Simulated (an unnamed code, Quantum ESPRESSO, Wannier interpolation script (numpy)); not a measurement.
## MnS: intrinsic Hall effects

How large a transverse current does the Berry curvature of MnS drive, and how does it follow the filling?

Program: the unnamed code. Level of theory: PBEsol with U = 4 eV on Mn, plane waves, spinors with spin–orbit coupling; Wannier interpolation. Results are calculated unless marked as measured.

### Step 1. Set-up

The structure is cubic, space group F-43m (No. 216). Conventional cell: a = 5.600 Å, b = 5.600 Å, c = 5.600 Å, α = 90.00°, β = 90.00°, γ = 90.00°. Nearest to Mn lie 4 S at 2.42 Å. Nearest to S lie 4 Mn at 2.42 Å. Farther neighbours and most contacts between anions are not listed.

The cell is taken from the Crystallography Open Database. 

### Step 2. Self-consistent run

Anomalous and spin Hall currents need spin–orbit coupling here, so the states are spinors from the start. The run fixes the density and the energy scale for the windows of the Wannier step. With the coupling on, the direction of the moments lowers the symmetry and decides which components may be finite. A path through the zone is solved too, as a test for the model.

Starting order: parallel moments, majority spin along (0.00, 1.00, 0.00).

Input file input.yaml:

```yaml
crystal:
  lattice:
    - [0.0, 2.8, 2.8]
    - [2.8, 0.0, 2.8]
    - [2.8, 2.8, 0.0]
  atoms:
    - { symbol: Mn, position: [0.0, 0.0, 0.0], spin: 4.5, spin_axis: [0.0, 1.0, 0.0] }
    - { symbol: S, position: [0.25, 0.25, 0.25] }
kpoints:
  mp_grid: { grid: [7, 7, 7] }
  band_path:
    path:
      - [0.0, 0.0, 0.0]
      - [-0.5, -0.5, 0.0]
      - [-0.375, -0.375, 0.25]
      - [-0.375, 0.0, 0.375]
      - [0.0, 0.0, 0.0]
      - [0.0, 0.0, 0.5]
    npoints: 15
scf:
  occupations: { method: fermi_dirac, width: 0.025 }
  n_extra_bands: 9
  max_iter: 120
hamiltonian:
  xc: pbesol
  pseudopotentials: { kind: nc_fr }
  hubbard: { sites: [{ species: Mn, l: d, u_eff: 4.0 }] }
magnetization:
  noncollinear: true
  spin_orbit: true
basis:
  ecutwfc: 1040.0
output:
  write_bands: true
  eigenvalues: true
checkpoint:
  write: ck
```

Launch:

```bash
> dft run input.yaml --threads 2 --pin off --max-ram 6144MiB --backend cpu --events-out ev --progress --plain --runs-dir out
```

Numbers of over 12 decimals in the logs are rounded to 6 here.

What it wrote:

```text
Warning: basis.ecutwfc = 1040 eV is below the records' recommended 1306.14654 eV, and the density's cutoff is lower with it unless basis.ecutrho_ratio is high enough to keep the records' density cutoff: compare with a run at a higher cutoff
scf.n_extra_bands = 9 over 21 filled bands (N_el = 21.0): the run solves 30 bands
Engine: dft, aarch64-unknown-linux-gnu
Pseudopotentials: kind: nc_fr
Pseudopotential: Mn, nc_fr, valence charge 15, recommended cutoff 1306.14654 eV (normal), Mn.nc_fr.paw (PseudoDojo's, or run here from an input of PseudoDojo's: the run reads no file of this project's for it)
Pseudopotential: S, nc_fr, valence charge 6, recommended cutoff 707.496042 eV (normal), S.nc_fr.paw (PseudoDojo's, or run here from an input of PseudoDojo's: the run reads no file of this project's for it)
Functional definition: PBEsol
  exchange = pbesol_x
  correlation = pbesol_c
Crystal: 2 atoms, lattice volume = 43.904 Å³
Basis set: ecut = 1040 eV, 3383 PW (Γ)
Bands: 30, of which v1, the nominal top of the filled ones, is band 21 counted from 1 (20 counted from 0)
Symmetry: 4 space group operations + 4 with time reversal
Magnetic group: BNS 119.319 (UNI 979), of the structure as read, at distance tolerance 3.5e-5 Å
k-points: 58 of 343 (time reversal used)
Projection manifold: j_resolved (fully-relativistic pseudo-atomic orbitals)
Non-local potential: Mn, projectors of the file, l = 0: 2, l = 1: 4, l = 2: 4
Non-local potential: S, projectors of the file, l = 0: 2, l = 1: 4, l = 2: 4
Initial density: superposition of atomic densities (chi_scale 0.1, normalization cell, long waves kept (reshape's long-wave potential 0.00 eV rms))
Starting moments: Σ|m| = 4.5 μB on 1 of 2 sites
Initial wavefunctions: pseudopotential atomic-orbital guess
Functional: x = pbesol(κ = 0.804, μ = 0.123457), c = pbesol(β = 0.046)
SCF iter   1: F=—  HF=-3259.777510 eV  |F-HF|=—  |Δ(HF+E_count)|=         —  Δρ=1.25e-1  dr2=2.06e0  dr2_m=1.58e0  ethr=3.10e-3  |M|=5.00e0 ∫|m|=5.00e0 μB  |m|>n=0.0e0 m-floor=0.0e0 τ_xc=0.0e0 mc-row=0.0e0  β_m=1.00  ⟨swp⟩=9.4  Hψ=10996  notcnv=0
preconditioner: auto → none  [insulator: Δε(μ)=0.753 eV  Ē_g=8.936 eV  σ=0.025 eV  W_gap=1.00  n_scr=14 (ndim 8)  ℏωp=20.2 eV  f_vac=0.000  D(μ)=0.00/eV (n_scr^D=0)  ε∞_Penn≈6.1]
SCF iter   2: F=—  HF=-3259.598144 eV  |F-HF|=—  |Δ(HF+E_count)|=   1.79e-1  Δρ=2.16e-2  dr2=1.75e-1  dr2_m=2.69e-2  ethr=3.10e-3  |M|=5.00e0 ∫|m|=5.00e0 μB  |m|>n=0.0e0 m-floor=0.0e0 τ_xc=6.8e-4 mc-row=0.0e0  β_m=1.00  ⟨swp⟩=3.1  Hψ=4156  notcnv=0  defer=149
SCF iter   3: F=—  HF=-3259.596145 eV  |F-HF|=—  |Δ(HF+E_count)|=   2.00e-3  Δρ=1.25e-2  dr2=4.42e-2  dr2_m=1.34e-3  ethr=8.31e-4  |M|=5.00e0 ∫|m|=5.00e0 μB  |m|>n=0.0e0 m-floor=0.0e0 τ_xc=1.1e-3 mc-row=0.0e0  β_m=1.00  ⟨swp⟩=3.1  Hψ=3288  notcnv=0  defer=155
SCF iter   4: F=—  HF=-3259.596512 eV  |F-HF|=—  |Δ(HF+E_count)|=   3.67e-4  Δρ=4.35e-3  dr2=4.05e-3  dr2_m=1.38e-4  ethr=2.11e-4  |M|=5.00e0 ∫|m|=5.00e0 μB  |m|>n=0.0e0 m-floor=0.0e0 τ_xc=1.4e-3 mc-row=0.0e0  β_m=0.30  ⟨swp⟩=2.8  Hψ=2551  notcnv=0  defer=155
Mixer restart at iter 4: flushing history
spin-set hold released at iteration 4 (site moments contracting): the magnetisation degrees of freedom join the quasi-Newton model from the next iteration; the mixer history was flushed
SCF iter   5: F=—  HF=-3259.597952 eV  |F-HF|=—  |Δ(HF+E_count)|=   1.44e-3  Δρ=2.80e-3  dr2=1.63e-3  dr2_m=8.34e-5  ethr=1.93e-5  |M|=5.00e0 ∫|m|=5.00e0 μB  |m|>n=0.0e0 m-floor=0.0e0 τ_xc=1.8e-3 mc-row=0.0e0  β_m=0.59  ⟨swp⟩=1.8  Hψ=1956  notcnv=0  defer=155
SCF iter   6: F=—  HF=-3259.599894 eV  |F-HF|=—  |Δ(HF+E_count)|=   1.94e-3  Δρ=5.91e-4  dr2=1.23e-4  dr2_m=8.80e-6  ethr=7.75e-6  |M|=5.00e0 ∫|m|=5.00e0 μB  |m|>n=0.0e0 m-floor=0.0e0 τ_xc=2.8e-3 mc-row=0.0e0  β_m=0.56  ⟨swp⟩=3.0  Hψ=3120  notcnv=0  defer=155
SCF iter   7: F=—  HF=-3259.599921 eV  |F-HF|=—  |Δ(HF+E_count)|=   2.75e-5  Δρ=1.93e-4  dr2=1.75e-5  dr2_m=3.58e-6  ethr=5.87e-7  |M|=5.00e0 ∫|m|=5.00e0 μB  |m|>n=0.0e0 m-floor=0.0e0 τ_xc=3.2e-3 mc-row=0.0e0  β_m=0.56  ⟨swp⟩=3.4  Hψ=3346  notcnv=0  defer=155
SCF iter   8: F=—  HF=-3259.600028 eV  |F-HF|=—  |Δ(HF+E_count)|=   1.07e-4  Δρ=8.21e-5  dr2=4.27e-7  dr2_m=1.27e-6  ethr=8.35e-8  |M|=5.00e0 ∫|m|=5.00e0 μB  |m|>n=0.0e0 m-floor=0.0e0 τ_xc=3.5e-3 mc-row=0.0e0  β_m=0.78  ⟨swp⟩=3.0  Hψ=2989  notcnv=0  defer=155
SCF iter   9: F=—  HF=-3259.600039 eV  |F-HF|=—  |Δ(HF+E_count)|=   1.06e-5  Δρ=3.60e-5  dr2=2.90e-8  dr2_m=2.71e-7  ethr=4.76e-10  |M|=5.00e0 ∫|m|=5.00e0 μB  |m|>n=0.0e0 m-floor=0.0e0 τ_xc=4.2e-3 mc-row=0.0e0  β_m=0.89  ⟨swp⟩=11.5  Hψ=8335  notcnv=0
SCF iter  10: F=—  HF=-3259.600040 eV  |F-HF|=—  |Δ(HF+E_count)|=   1.43e-6  Δρ=1.96e-5  dr2=4.12e-10  dr2_m=8.13e-8  ethr=1.38e-10  |M|=5.00e0 ∫|m|=5.00e0 μB  |m|>n=0.0e0 m-floor=0.0e0 τ_xc=4.8e-3 mc-row=0.0e0  β_m=0.94  ⟨swp⟩=4.1  Hψ=5001  notcnv=0
SCF iter  11: F=-3259.600041 eV  HF=-3259.600041 eV  |F-HF|=9.22e-9  |Δ(HF+E_count)|=   2.11e-7  Δρ=6.61e-6  dr2=1.71e-9  dr2_m=9.02e-9  ethr=1.96e-12  |M|=5.00e0 ∫|m|=5.00e0 μB  |m|>n=0.0e0 m-floor=0.0e0 τ_xc=5.2e-3 mc-row=0.0e0  ⟨swp⟩=5.8  Hψ=7229  notcnv=0
SCF 1 converged in 11 iterations: F = -3259.600041 eV  dr2 = 1.71e-9
NSCF: frozen V_eff on 76 k-points
SCF converged after 11 iterations
Magnetization: |M| = 4.9989 μB,  M = (-0.0000, +4.9989, +0.0000) μB
Absolute magnetization: 4.9990 μB (∫|m|)
  site 0: m = (+0.0000, +4.3467, +0.0000) μB, |m| = 4.3467 μB  (R = 1.00 Å)
  site 1: m = (+0.0000, +0.0495, -0.0000) μB, |m| = 0.0495 μB  (R = 1.00 Å)
Free energy (F): -3259.600041 eV
Harris-Foulkes:  -3259.600041 eV  (|F-HF|=9.22e-9)
Internal energy: -3259.600041 eV  (E = F + TS)
E sigma→0 (E₀):  -3259.600041 eV
Fermi energy:    7.693156 eV
--- Per-component energies (eV) ---
  E_band       = -370.334861
  E_kinetic    = 1425.383322
  E_local      = -3333.617850  (includes V_loc(G=0)·N_el)
  E_nonlocal   = -163.552332
  E_hartree    = 1116.808682
  E_xc         = -581.076591
  E_vxc        = -522.796139  (∫ρ·V_xc dr)
  E_hubbard    = 0.551893  (on-site DFT+U / exact-exchange correction)
  E_vhub       = -9.367527  (the Hubbard potential's part of the band-sum identity)
  E_ewald      = -1724.097164
  E_smearing   = -0.000000  (= −TS)
  E_closure    = 0.000000  (closes the sum)
  Σ components = -3259.600041   (vs F -3259.600041, Δ=0.00e0)
--- Hubbard shell moments (per corrected site; Tr N, ν in electrons; μ in μ_B) ---
  shell 0: Tr N=5.2357  μ_S=(+0.0000, +4.7062, -0.0000)  μ_L=(+0.0000, +0.0030, +0.0000)  μ=(+0.0000, +4.7092, -0.0000)  ν=0.0308 along (-0.000, +1.000, -0.000)
--- Band table (eV; the first three rows and the last of 58) ---
  k-point 0: bands = [... 17 lower, 4.6236, 7.0752, 7.0943, 7.1111, 8.2612, 9.2198, 9.9538, 9.9554, ... 5 higher]
  k-point 1: bands = [... 17 lower, 4.6099, 5.9048, 6.8810, 6.9022, 9.2117, 9.8907, 9.9009, 9.9102, ... 5 higher]
  k-point 2: bands = [... 17 lower, 4.5711, 4.5969, 6.4523, 6.4734, 9.8647, 9.8855, 10.0406, 10.2278, ... 5 higher]
  k-point 57: bands = [... 17 lower, 3.3046, 3.8981, 4.1960, 4.8556, 8.7952, 9.5664, 10.1669, 10.5204, ... 5 higher]
Occupation matrices written to <dir>
```

Elapsed: 56 s, on 2 threads of Arm Neoverse V2, shared host; peak memory 1 GiB.

Numbers from this step:

* Fermi energy: 7.693 eV
* gap, the smaller of mesh and path: 1.15 eV
* magnetization: 4.999 μB

Spin moment about the atom, smooth weight 0.5 Å wide by atom:

```csv
atom,x (μB),y (μB),z (μB),size
Mn1,0.00,4.24,0.00,4.24
S2,0.00,0.19,0.00,0.19
```

The run ends ferromagnetic, in the typed pattern.

The cutoff lies under the one recommended for these potentials, to save time; total energies need not be converged at it.

### Step 3. The Wannier set

Hall sums need up to millions of k-points, far too many to solve directly. Wannier functions carry the Hamiltonian from a coarse mesh to any point. States in the frozen window are kept exactly on the mesh, and the wide outer window gives the s and p orbitals states to project on.

Trial orbitals: Mn 4s, Mn 3d, S 3s and S 3p (20 spinor functions). The windows are counted from the Fermi energy of the run before: outer to 10.3 eV above it, frozen to 3.2 eV.

input.yaml, the sections that differ from step 2:

```yaml
kpoints:
  mp_grid: { grid: [7, 7, 7] }
checkpoint:
  read: ck
  post_process_only: true
output:
  wannier:
    kmesh: [4, 4, 4]
    projections:
      - { species: Mn, l: s, shell: 4 }
      - { species: Mn, l: d, shell: 3 }
      - { species: S, l: s, shell: 3 }
      - { species: S, l: p, shell: 3 }
    seedname: w
    disentanglement:
      window: [-6.47, 17.98]
      frozen_window: [-6.47, 10.89]
      conv_tol: 1.0e-07
      mix: 1.0
    minimise: true
    conv_tol: 1.0e-05
    max_iter: 1500
    write_tb: true
    ahc: { kmesh: [16, 16, 16], sigma_tolerance_s_per_cm: 25.0 }
# crystal, scf, hamiltonian, magnetization, basis: as in step 2
```

What it wrote:

```text
[...]
davidson cushion auto → off  (block headroom 9 ≥ Hubbard manifold empty extent 5; pin scf.eigensolver.cushion to override)
Crystal: 2 atoms, lattice volume = 43.904 Å³
Basis set: ecut = 1040 eV, 3383 PW (Γ)
Bands: 30, of which v1, the nominal top of the filled ones, is band 21 counted from 1 (20 counted from 0)
Symmetry: 4 space group operations + 4 with time reversal
[...]
k-points: 58 of 343 (time reversal used)
Projection manifold: j_resolved (fully-relativistic pseudo-atomic orbitals)
[...]
Stability of the state it starts from, as read at its close in the noncollinear treatment: not read negative (Ritz values of 1 − χ₀K, real part plus size of imaginary part, from 0.39 to 0.95, by its mixing steps under the symmetry group of the SCF that read it)
Starting moments: Σ|m| = 4.5 μB on 1 of 2 sites; this step starts from the density that it was given
[...]
NSCF: frozen V_eff on 58 k-points
SCF 1: post-processed at a frozen density
[...]
WARN: eigensolver did not converge (k=0): 2 band(s) unlocked after 20 sweeps at ethr=1.59e-12 eV (storage-precision floor; scheduled 1.00e-12 eV) (lowest unlocked band 28, counted from 0; max residual 1.35e-4 eV among the unlocked bands, 1.35e-4 eV over every band; other slots of this pass that fall short are told together in one closing line; warning suppressed until the next SCF loop or pass starts)
WARN: eigensolver did not converge in 9 slots of this pass, the one above among them; of largest residual over every band (k=10): 1 band(s) unlocked (lowest unlocked band 29, counted from 0; max residual 2.29e-4 eV among the unlocked bands, 2.29e-4 eV over every band); of lowest unlocked band (k=0): band 28
the Wannier pass solved 18 of the 64 points of its mesh, and has the states at the others by symmetry: states obtained by the crystal's operations at points that were solved too leave a residual of 4.42e-13 eV (read by the count's bands and the next), within 8.33e-6 eV
[...]
post-processed at a frozen density (a non-self-consistent diagonalisation pass)
Frozen density: held to its close (this run's Kohn–Sham map moves it by 1.000 times the closing residual that it is held to, a close tighter than 2.5e-8 e/Å³ being held as that figure; up to 4 times is held)
Magnetization: |M| = 4.9989 μB,  M = (-0.0000, +4.9989, +0.0000) μB
Absolute magnetization: 4.9990 μB (∫|m|)
  site 0: m = (-0.0000, +4.3467, -0.0000) μB, |m| = 4.3467 μB  (R = 1.00 Å)
  site 1: m = (-0.0000, +0.0495, -0.0000) μB, |m| = 0.0495 μB  (R = 1.00 Å)
Free energy (F): -3259.600041 eV
[...]
Internal energy: -3259.600041 eV  (E = F + TS)
E sigma→0 (E₀):  -3259.600041 eV
Fermi energy:    7.693156 eV
[...]
--- Hubbard shell moments (per corrected site; Tr N, ν in electrons; μ in μ_B) ---
  shell 0: Tr N=5.2357  μ_S=(+0.0000, +4.7062, +0.0000)  μ_L=(-0.0000, +0.0030, +0.0000)  μ=(-0.0000, +4.7092, +0.0000)  ν=0.0308 along (-0.000, +1.000, +0.000)
--- Band table (eV; the first three rows and the last of 58) ---
  k-point 0: bands = [... 17 lower, 4.6236, 7.0752, 7.0943, 7.1111, 8.2612, 9.2198, 9.9538, 9.9554, ... 5 higher]
  k-point 1: bands = [... 17 lower, 4.6099, 5.9048, 6.8810, 6.9022, 9.2117, 9.8907, 9.9009, 9.9102, ... 5 higher]
  k-point 2: bands = [... 17 lower, 4.5711, 4.5969, 6.4523, 6.4734, 9.8647, 9.8855, 10.0406, 10.2278, ... 5 higher]
  k-point 57: bands = [... 17 lower, 3.3046, 3.8981, 4.1960, 4.8556, 8.7952, 9.5664, 10.1669, 10.5204, ... 5 higher]
Wannier search: line search 1 of at most 1500: gauge-dependent spread (as the search counts it) 7.7645870 Å², largest recent change 1.3e0 Å² and fall left 1.2e-1 Å² against conv_tol 1.0e-5 Å², 0 stops escaped
[...]
WARN: <dir> 448 periodic images of 412 elements of H(R) lie 4.88e-4 to 1.95e-3 Å beyond their element's nearest image, near the 9.77e-4 Å window within which an element is shared among its images; whether they share it moves the interpolated H(k) by 9.9e-2 eV (Frobenius norm, root mean square over the Brillouin zone); at the model's own mesh points H(k) does not change
```

The job ended after 2.3 min (2 threads; peak memory 1 GiB).

Read from the output:

* gauge-invariant spread: 22.15 Å²
* total spread: 26.92 Å²
* line searches of the spread: 273
* subspace iterations: 53
* mean miss of frozen states between mesh points: 0.01098 eV

w.ahc.toml

```text
mesh = [16, 16, 16]
sigma_tolerance_s_per_cm = 25.0
# the errors of sigma are of its sum over the zone: they say nothing of the Wannier model that is summed
dis_n_iter = 53
dis_converged = true
minimise_n_iter = 273
minimise_converged = true
minimise_end = "settled"
b_vectors_match_mmn = true
fermi_source = "analysis-mesh-mid-gap"
analysis_mesh_band_edges_ev = [7.1111, 8.2612]
solved_points_band_edges_ev = [7.1111, 8.2612]

[[fermi]]
fermi_ev = 7.6861
sigma_source = "chern-numbers"
sigma_s_per_cm = [0.0000, 0.0000, 0.0000]
n_filled_bands = 21
chern_numbers = [0, 0, 0]

[fermi.scan]
fermi_ev = 7.6861
bz_sum = "uniform"
sigma_s_per_cm = [-0.0003, 0.0014, 0.0002]
sigma_error_s_per_cm = [0.2458, 0.2530, 0.2567]
stratified_sigma_s_per_cm = [-0.0011, -0.1314, -0.0513]
stratified_standard_error_s_per_cm = [0.2458, 0.2530, 0.2567]
near_crossing_error_s_per_cm = 0.0000
filled_states_min_max = [13, 13]
cells_refined = 0

[fermi.scan.terms_ang2]
omega_bar = [-0.0061, 0.0119, 0.0003]
d_a = [0.0061, -0.0119, -0.0003]
d_d = [0.0000, -0.0000, 0.0000]
```

The run warns that some states missed the solver's threshold; the test on the path below shows whether that reached the model.

### Step 4. Interpolation on dense meshes

Now the model is summed over the zone. Several meshes show the convergence; the finer ones use the symmetry of the state to skip equivalent points.

A script picks the subspace from the projections, lowers the spread by a short descent, and takes spin and orbital operators from the orthonormalised projections. Pairs of states closer than 0.02 eV are damped in the spin and orbital sums (the key broadening serves the optics alone). Meshes are rounded to multiples of the Wannier mesh, and the results are averaged over the point group, which imposes its zeros and equalities. The tops of the windows are set anew from the energies on the Wannier mesh. Vectors are given as (σ_yz, σ_zx, σ_xy). The axis is that of the majority spin, which the programs print as a positive magnetization (up less down electrons); the magnetic moment of electrons points against their spin, so papers that count along it give the other sign.

Input file berry.in:

```
seed = w
model = projections
fermi_energy = 7.68617
temperature = 300
threads = 2
moments = 0.000 4.242 0.000  0.000 0.188 -0.000
meshes = 24 24 24  52 52 52  76 76 76
reduce_mesh = true
outer_window = -6.47 16.00
frozen_window = -6.47 11.22
subspace_iterations = 15
spread_steps = 150
start = atomic
broadening = 0.1
plane = -0.0 -0.5 -0.5  0 1 0  0 0 1
plane_points = 61
tight_binding_limit = true
bands_file = bands.tsv
path = 0 0 0  -0.5 -0.5 0  -0.375 -0.375 0.25  -0.375 -0 0.375  0 0 0  0 0 0.5
check_window = 2.08
```

Launch:

```bash
> python berry.py berry.in
```

What it wrote:

```text
Wannier interpolation of Berry-phase quantities

 bands 36, functions 20, k-points 64 (4 4 4), neighbours 8
 states in the outer window: 22 to 27; frozen: 17 to 19
 subspace: Omega_I = 23.7792 A^2 after 15 iterations; least singular value of the projections 2.69e-12; spread descent 150 steps; share on the trial orbitals 0.9536
 total spread 36.1530 A^2
   n      centre (A)                     spread (A^2)
   1   -0.0014    0.0435    0.0023     6.1848
   2    0.0039    0.0491    0.0052     6.2138
   3    0.0001    0.0000    0.0001     0.8689
   4    0.0000    0.0000    0.0001     0.8714
   5   -0.0001    0.0010    0.0000     0.9534
   6   -0.0002    0.0007    0.0000     0.9527
[...]
sums are averaged over 8 operations of the point group (4 with time reversal)

 bands on the path within 2.08 eV of the Fermi level: miss against the run's own, r.m.s. 96.0 meV, largest 489 meV (404 levels)
 model ready after 4 s

 anomalous Hall conductivity at the Fermi level (S/cm)
   mesh            T = 0: yz          zx          xy    |  T: yz          zx          xy       seconds   points summed
   24   24   24          0.0         0.0         0.0  |         0.0         0.0         0.0       4.8     13824
   52   52   52          0.0         1.6         0.0  |         0.0         1.6         0.0       7.3     20608
   76   76   76          0.0         1.5         0.0  |         0.0         1.5         0.0      20.8     61120
 mesh 24 24 24: spin Hall z:xy x:yz y:zx      -2.5      -2.3      13.2; orbital    -134.3    -140.5    -141.4; Nernst   0.000   0.000   0.000
 mesh 52 52 52: spin Hall z:xy x:yz y:zx      -2.5      -2.3      13.1; orbital    -134.2    -140.5    -143.3; Nernst   0.000   0.000   0.000
 mesh 76 76 76: spin Hall z:xy x:yz y:zx      -2.5      -2.3      13.2; orbital    -134.2    -140.6    -143.3; Nernst   0.000   0.000   0.000
 without the off-diagonal position elements, mesh 52 52 52, at T:         0.0         1.5         0.0
 largest part removed by the averaging on the shifted mesh 24 24 24 (noise of model and mesh): ahc 0, shc 1, ohc 5

 at the Fermi level, T = 300 K: states below 13.000, density of states 0.000 /eV a cell
[...]
plasma energies xx yy zz (eV):    0.000    0.000    0.000
 spin moment of the model (muB):    0.000    4.943    0.000
 orbital moment about the atoms (muB):   0.0000   0.0048   0.0000
 spin Hall conductivity ((hbar/e) S/cm); rows current, columns field
   x         0.0        0.0        0.0
             0.0        0.0       -2.3
             0.0        2.5        0.0
   y         0.0        0.0      -13.2
             0.0        0.0        0.0
            13.2        0.0        0.0
   z         0.0       -2.5        0.0
             2.3        0.0        0.0
             0.0        0.0        0.0
 orbital (atom-centred) Hall conductivity ((hbar/e) S/cm); rows current, columns field
   x         0.0        0.0        0.0
             0.0        0.0     -140.6
             0.0      134.2        0.0
   y         0.0        0.0      143.3
             0.0        0.0        0.0
          -143.3        0.0        0.0
   z         0.0     -134.2        0.0
           140.6        0.0        0.0
             0.0        0.0        0.0
[...]
curvature map on 61 x 61 points: largest |Omega| x y z (A^2)        0.6        1.4        1.3

 done after 42 s
```

It took 42 s on 2 threads; peak memory 0.14 GiB; 78 s of CPU time.

The model misses the run's bands near the Fermi energy by more than 50 meV r.m.s. or 400 meV, so its sums are not taken as properties.

Numbers from this step:

* least singular value of the projections: 2.69e-12
* miss along the path near the Fermi energy, r.m.s.: 0.09604 eV
* miss along the path near the Fermi energy, largest: 0.4885 eV

(Continued in part 2 of 2.)

[Logs and program files are shortened in this print: banners, set-up blocks, solver, clock and traceback lines can be left out without a mark of their own.]

[Logs are printed without paths, hosts, clocks, repeated set-up lines and the standing remarks that a program may print on its own settings, such as how far it seeks lower states.]

[Hosts, paths, dates, database ids (printed as entryN), source tags and the programs' standing remarks are cut or masked in the printed files.]

[Where a cell is said to come from a database of computed structures, the database is the Materials Project.]

[Lattice constants of own cells that a recipe calls measured were typed without a cited source.]

[This study's Quantum ESPRESSO runs used version 7.5.]
